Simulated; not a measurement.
# Angle-resolved view of monolayer PbBiIO2, part 4 of 4

Wanted: the bands by layer, the work function or ionisation potential, and valence spectra of monolayer PbBiIO2. Spin–orbit coupling is left out of the bands unless a step names it.

DFT, LDA, plane-wave PAW, default files, scalar-relativistic.

So far, gap on the k-mesh (eV): step 2 (the crystal that the slab is cut from) 1.67.

### Step 5. Maps in the surface zone

Analysers record intensity over the zone at fixed energy, so the same weights are taken on a square grid of wave vectors.

File input.yaml:

```yaml
crystal:
  lattice:
    - [4.073462, 0.0, 0.0]
    - [0.0, 4.073462, 0.0]
    - [0.0, 0.0, 19.6339473151]
  atoms:
    - { symbol: I, position: [0.5, 0.5, 0.5976269243] }
    - { symbol: Bi, position: [0.0, 0.0, 0.5112333116] }
    - { symbol: O, position: [0.5, 0.0, 0.4513434786] }
    - { symbol: O, position: [0.0, 0.5, 0.4513434786] }
    - { symbol: Pb, position: [0.5, 0.5, 0.3949108289] }
kpoints:
  mp_grid: { grid: [6, 6, 1] }
scf:
  occupations: { method: fermi_dirac, width: 0.02 }
  n_extra_bands: 8
hamiltonian:
  xc: lda
  pseudopotentials: { kind: paw }
output:
  forces: true
  write_potential: true
  volumetric_format: []
  eigenstates:
    kpoints:
      - [0.3802141, 0.3802141, 0.0]
      - [0.4421927, 0.3802141, 0.0]
      - [-0.4958287, 0.3802141, 0.0]
      - [-0.4338501, 0.3802141, 0.0]
      - [-0.3718715, 0.3802141, 0.0]
      - [-0.309893, 0.3802141, 0.0]
      # [... 58 more points ...]
      - [0.0, -0.0619786, 0.0]
      - [0.0, 0.0, 0.0]
    e_range: [-3.0, 1.5]
    unfold:
      supercell_matrix: [[1, 0, 0], [0, 1, 0], [0, 0, 1]]
      layers:
        axis: 3
        edges: [0.178263, 0.429989, 0.477987, 0.522013, 0.570011, 0.821737]
efield:
  axis: 3
  dipole_correction: true
```

On the command line:

```console
dft run input.yaml --threads 2 --pin off --max-ram 4096MiB --backend cpu --events-out ev --progress --plain --runs-dir out
```

Numbers of over 12 decimals in the logs are rounded to 6 here.

The log of the run:

```text
[...]
Crystal: 5 atoms, lattice volume = 325.788 Å³
Basis set: ecut = 420 eV, 6393 PW (Γ)
Bands: 37, of which v1, the nominal top of the filled ones, is band 29 counted from 1 (28 counted from 0)
Symmetry: 8 space group operations
[...]
k-points: 10 of 36
[...]
SCF iter   1: F=—  HF=-32154.479630 eV  |F-HF|=—  |Δ(HF+E_count)|=         —  Δρ=7.22e-3  dr2=2.41e-1  ethr=1.77e-3  p=-0.271 e·Å  D=-1.51e-1 V/Å  ΔV_dip=2.96 eV  dr2_dipole=4.38e-2  V_vac-E_F(+/−)=6.24/3.28 eV  ⟨swp⟩=9.8  Hψ=1974  notcnv=0  defer=1
[...]
SCF iter   8: F=-32154.427125 eV  HF=-32154.427125 eV  |F-HF|=3.10e-9  |Δ(HF+E_count)|=   7.44e-8  Δρ=3.89e-6  dr2=5.20e-8  ethr=1.72e-10  p=-0.204 e·Å  D=-1.13e-1 V/Å  ΔV_dip=2.22 eV  dr2_dipole=1.75e-9  V_vac-E_F(+/−)=5.87/3.65 eV  ⟨swp⟩=19.9  Hψ=3631  notcnv=0
SCF 1 converged in 8 iterations: F = -32154.427125 eV  dr2 = 5.20e-8
[...]
SCF converged after 8 iterations
Free energy (F): -32154.427125 eV
[...]
Internal energy: -32154.427125 eV  (E = F + TS)
E sigma→0 (E₀):  -32154.427125 eV
Fermi energy:    -0.031340 eV
Dipole field:    D = -0.113210 V/Å  (p = -0.203825 e·Å, saw-weighted, corrected)
Work function:   Φ+ = 5.8695 eV   Φ− = 3.6467 eV
[...]
--- Forces (eV/Å), atoms counted from 1 ---
  atom   1  I     -0.00000000     0.00000000     0.10165103
  atom   2  Bi     0.00000000     0.00000000     0.00238269
  atom   3  O      0.00000000     0.00000000    -0.01464836
  atom   4  O      0.00000000     0.00000000    -0.01464836
  atom   5  Pb    -0.00000000     0.00000000    -0.07614336
  max |Σ_I F_I| component: 1.41e-3 eV/Å
--- Band table (eV; the first three rows and the last of 10) ---
  k-point 0: bands = [... 25 lower, -2.0943, -1.4401, -1.3694, -1.3694, 0.7824, 1.2395, 3.7788, 3.8483, ... 4 higher]
  k-point 1: bands = [... 25 lower, -2.1164, -1.5778, -1.3813, -1.2586, 1.6255, 1.7458, 3.2734, 3.7796, ... 4 higher]
  k-point 2: bands = [... 25 lower, -2.1092, -1.4440, -1.3148, -1.0059, 2.3129, 2.8342, 3.2389, 3.3258, ... 4 higher]
  k-point 9: bands = [... 25 lower, -2.6983, -2.2849, -2.0283, -1.2521, 2.1154, 2.1154, 3.3006, 4.2915, ... 4 higher]
```

The job ended after 45 s (2 threads of Arm Neoverse V2, shared host; peak memory 0.76 GiB; 90 s of CPU time).

A(k, E = -0.30 eV), top over kx and ky. Zero: valence-band maximum; centre [0, 0, 0]; axes [1, 0, 0], [0, 1, 0].

Values in eV⁻¹, 12 rows by 16 columns, each cell a mean:
```
0.24 0.40 0.36 0.19 0.16 0.42 1.74 0.83 0.83 1.74 0.42 0.16 0.19 0.36 0.40 0.24
0.35 0.63 0.56 0.27 0.19 0.33 1.84 0.70 0.70 1.84 0.33 0.19 0.27 0.56 0.63 0.35
0.20 0.32 0.29 0.17 0.17 0.58 1.66 0.94 0.94 1.66 0.58 0.17 0.17 0.29 0.32 0.20
0.17 0.19 0.18 0.19 0.53 1.43 1.64 1.88 1.88 1.64 1.43 0.53 0.19 0.18 0.19 0.17
1.19 1.18 1.18 1.27 1.64 1.56 0.96 1.11 1.11 0.96 1.56 1.64 1.27 1.18 1.18 1.19
1.03 0.93 0.94 1.12 1.70 1.63 0.75 0.73 0.73 0.75 1.63 1.70 1.12 0.94 0.93 1.03
1.03 0.93 0.94 1.12 1.70 1.63 0.75 0.73 0.73 0.75 1.63 1.70 1.12 0.94 0.93 1.03
1.19 1.18 1.18 1.27 1.64 1.56 0.96 1.11 1.11 0.96 1.56 1.64 1.27 1.18 1.18 1.19
0.17 0.19 0.18 0.19 0.53 1.43 1.64 1.88 1.88 1.64 1.43 0.53 0.19 0.18 0.19 0.17
0.20 0.32 0.29 0.17 0.17 0.58 1.66 0.94 0.94 1.66 0.58 0.17 0.17 0.29 0.32 0.20
0.35 0.63 0.56 0.27 0.19 0.33 1.84 0.70 0.70 1.84 0.33 0.19 0.27 0.56 0.63 0.35
0.24 0.40 0.36 0.19 0.16 0.42 1.74 0.83 0.83 1.74 0.42 0.16 0.19 0.36 0.40 0.24
```
Columns: kx (Å⁻¹) from -0.956 to 0.956; rows upwards: ky (Å⁻¹) from -0.956 to 0.956.

A(k, E = -0.80 eV), top over kx and ky. Zero: valence-band maximum; centre [0, 0, 0]; axes [1, 0, 0], [0, 1, 0].

Ten even steps from '_' (0.12 eV⁻¹) to '@' (2.40 eV⁻¹):
```
..______..++@@@@++......++@@@@++..______..
__________::%%++++......++++%%::__________
__________..##==**......**==##..__________
__________::@@**++......++**@@::__________
..______::**@@@@++......++@@@@**::______..
++::..::**%%++++%%......%%++++%%**::..::++
@@%%##@@@@++====@@::..::@@====++@@@@##%%@@
@@++==**@@++==++%%==--==%%++==++@@**==++@@
++++**++++%%@@%%++++##++++%%@@%%++++**++++
............::==++==--==++==::............
..............--##--::--##--..............
............::==++==--==++==::............
++++**++++%%@@%%++++##++++%%@@%%++++**++++
@@++==**@@++==++%%==--==%%++==++@@**==++@@
@@%%##@@@@++====@@::..::@@====++@@@@##%%@@
++::..::**%%++++%%......%%++++%%**::..::++
..______::**@@@@++......++@@@@**::______..
__________::@@**++......++**@@::__________
__________..##==**......**==##..__________
__________::%%++++......++++%%::__________
..______..++@@@@++......++@@@@++..______..
```
Columns: kx (Å⁻¹) from -0.956 to 0.956; rows upwards: ky (Å⁻¹) from -0.956 to 0.956.

Levels are drawn here with a half width of 0.1 eV, so heights of A(k,E) don't compare between steps with other widths.

In the map at -0.30 eV the intensity peaks 0.38 Å⁻¹ from the map's centre (the map runs past the first zone), and 40 % of the points pass 30 % of that peak; the grid step of 0.10 Å⁻¹ is coarse against sharp contours.

### Step 6. Outcome

| Item | Value |
| --- | --- |
| ionisation potential | 6.70 eV (upper face; lower face 4.47 eV) |
| electron affinity (Kohn–Sham) | 5.06 eV (slab's lowest empty level against the upper vacuum) |

What this shows: The valence top of monolayer PbBiIO2 lies 6.70 eV (upper face; lower face 4.47 eV) below the vacuum and the lowest empty level 5.06 eV below the vacuum of the upper face. The gap on the path is indirect, from X to Γ. At 1486.7 eV the valence spectrum has its highest listed peaks within 13 eV at 0.6 eV (I 5p), 1.3 eV (I 5p), 2.6 eV (mixed, I 5p leading) and 11.3 eV (I 5s), and the deeper Bi 5d line at 22.2 eV is higher still (without the spin–orbit splitting that a measurement shows). The shell named is the one with most of the intensity, cross sections included, not always the one with most states there. The structure comes from a computed Materials Project entry, not from a measurement. The in-plane lattice is the parent's, not this functional's own, and band edges are sensitive to such strain. Semilocal functionals put filled localised shells such as Bi 5d too near the top of the filled states. Spin–orbit coupling is left out, which matters for the heavy atoms here. The affinity uses the Kohn–Sham gap, which is too small, so the true affinity is lower and the true ionisation potential usually higher.

[Logs are printed without paths, hosts, clocks, repeated set-up lines and the standing remarks that a program may print on its own settings, such as how far it seeks lower states.]

[Hosts, paths, dates, database ids (printed as entryN), source tags and the programs' standing remarks are cut or masked in the printed files.]

[Maps of the electrostatic potential energy from the program leave out the sawtooth potential of an applied field or a dipole correction, so their vacuum need not be flat; work functions include it.]
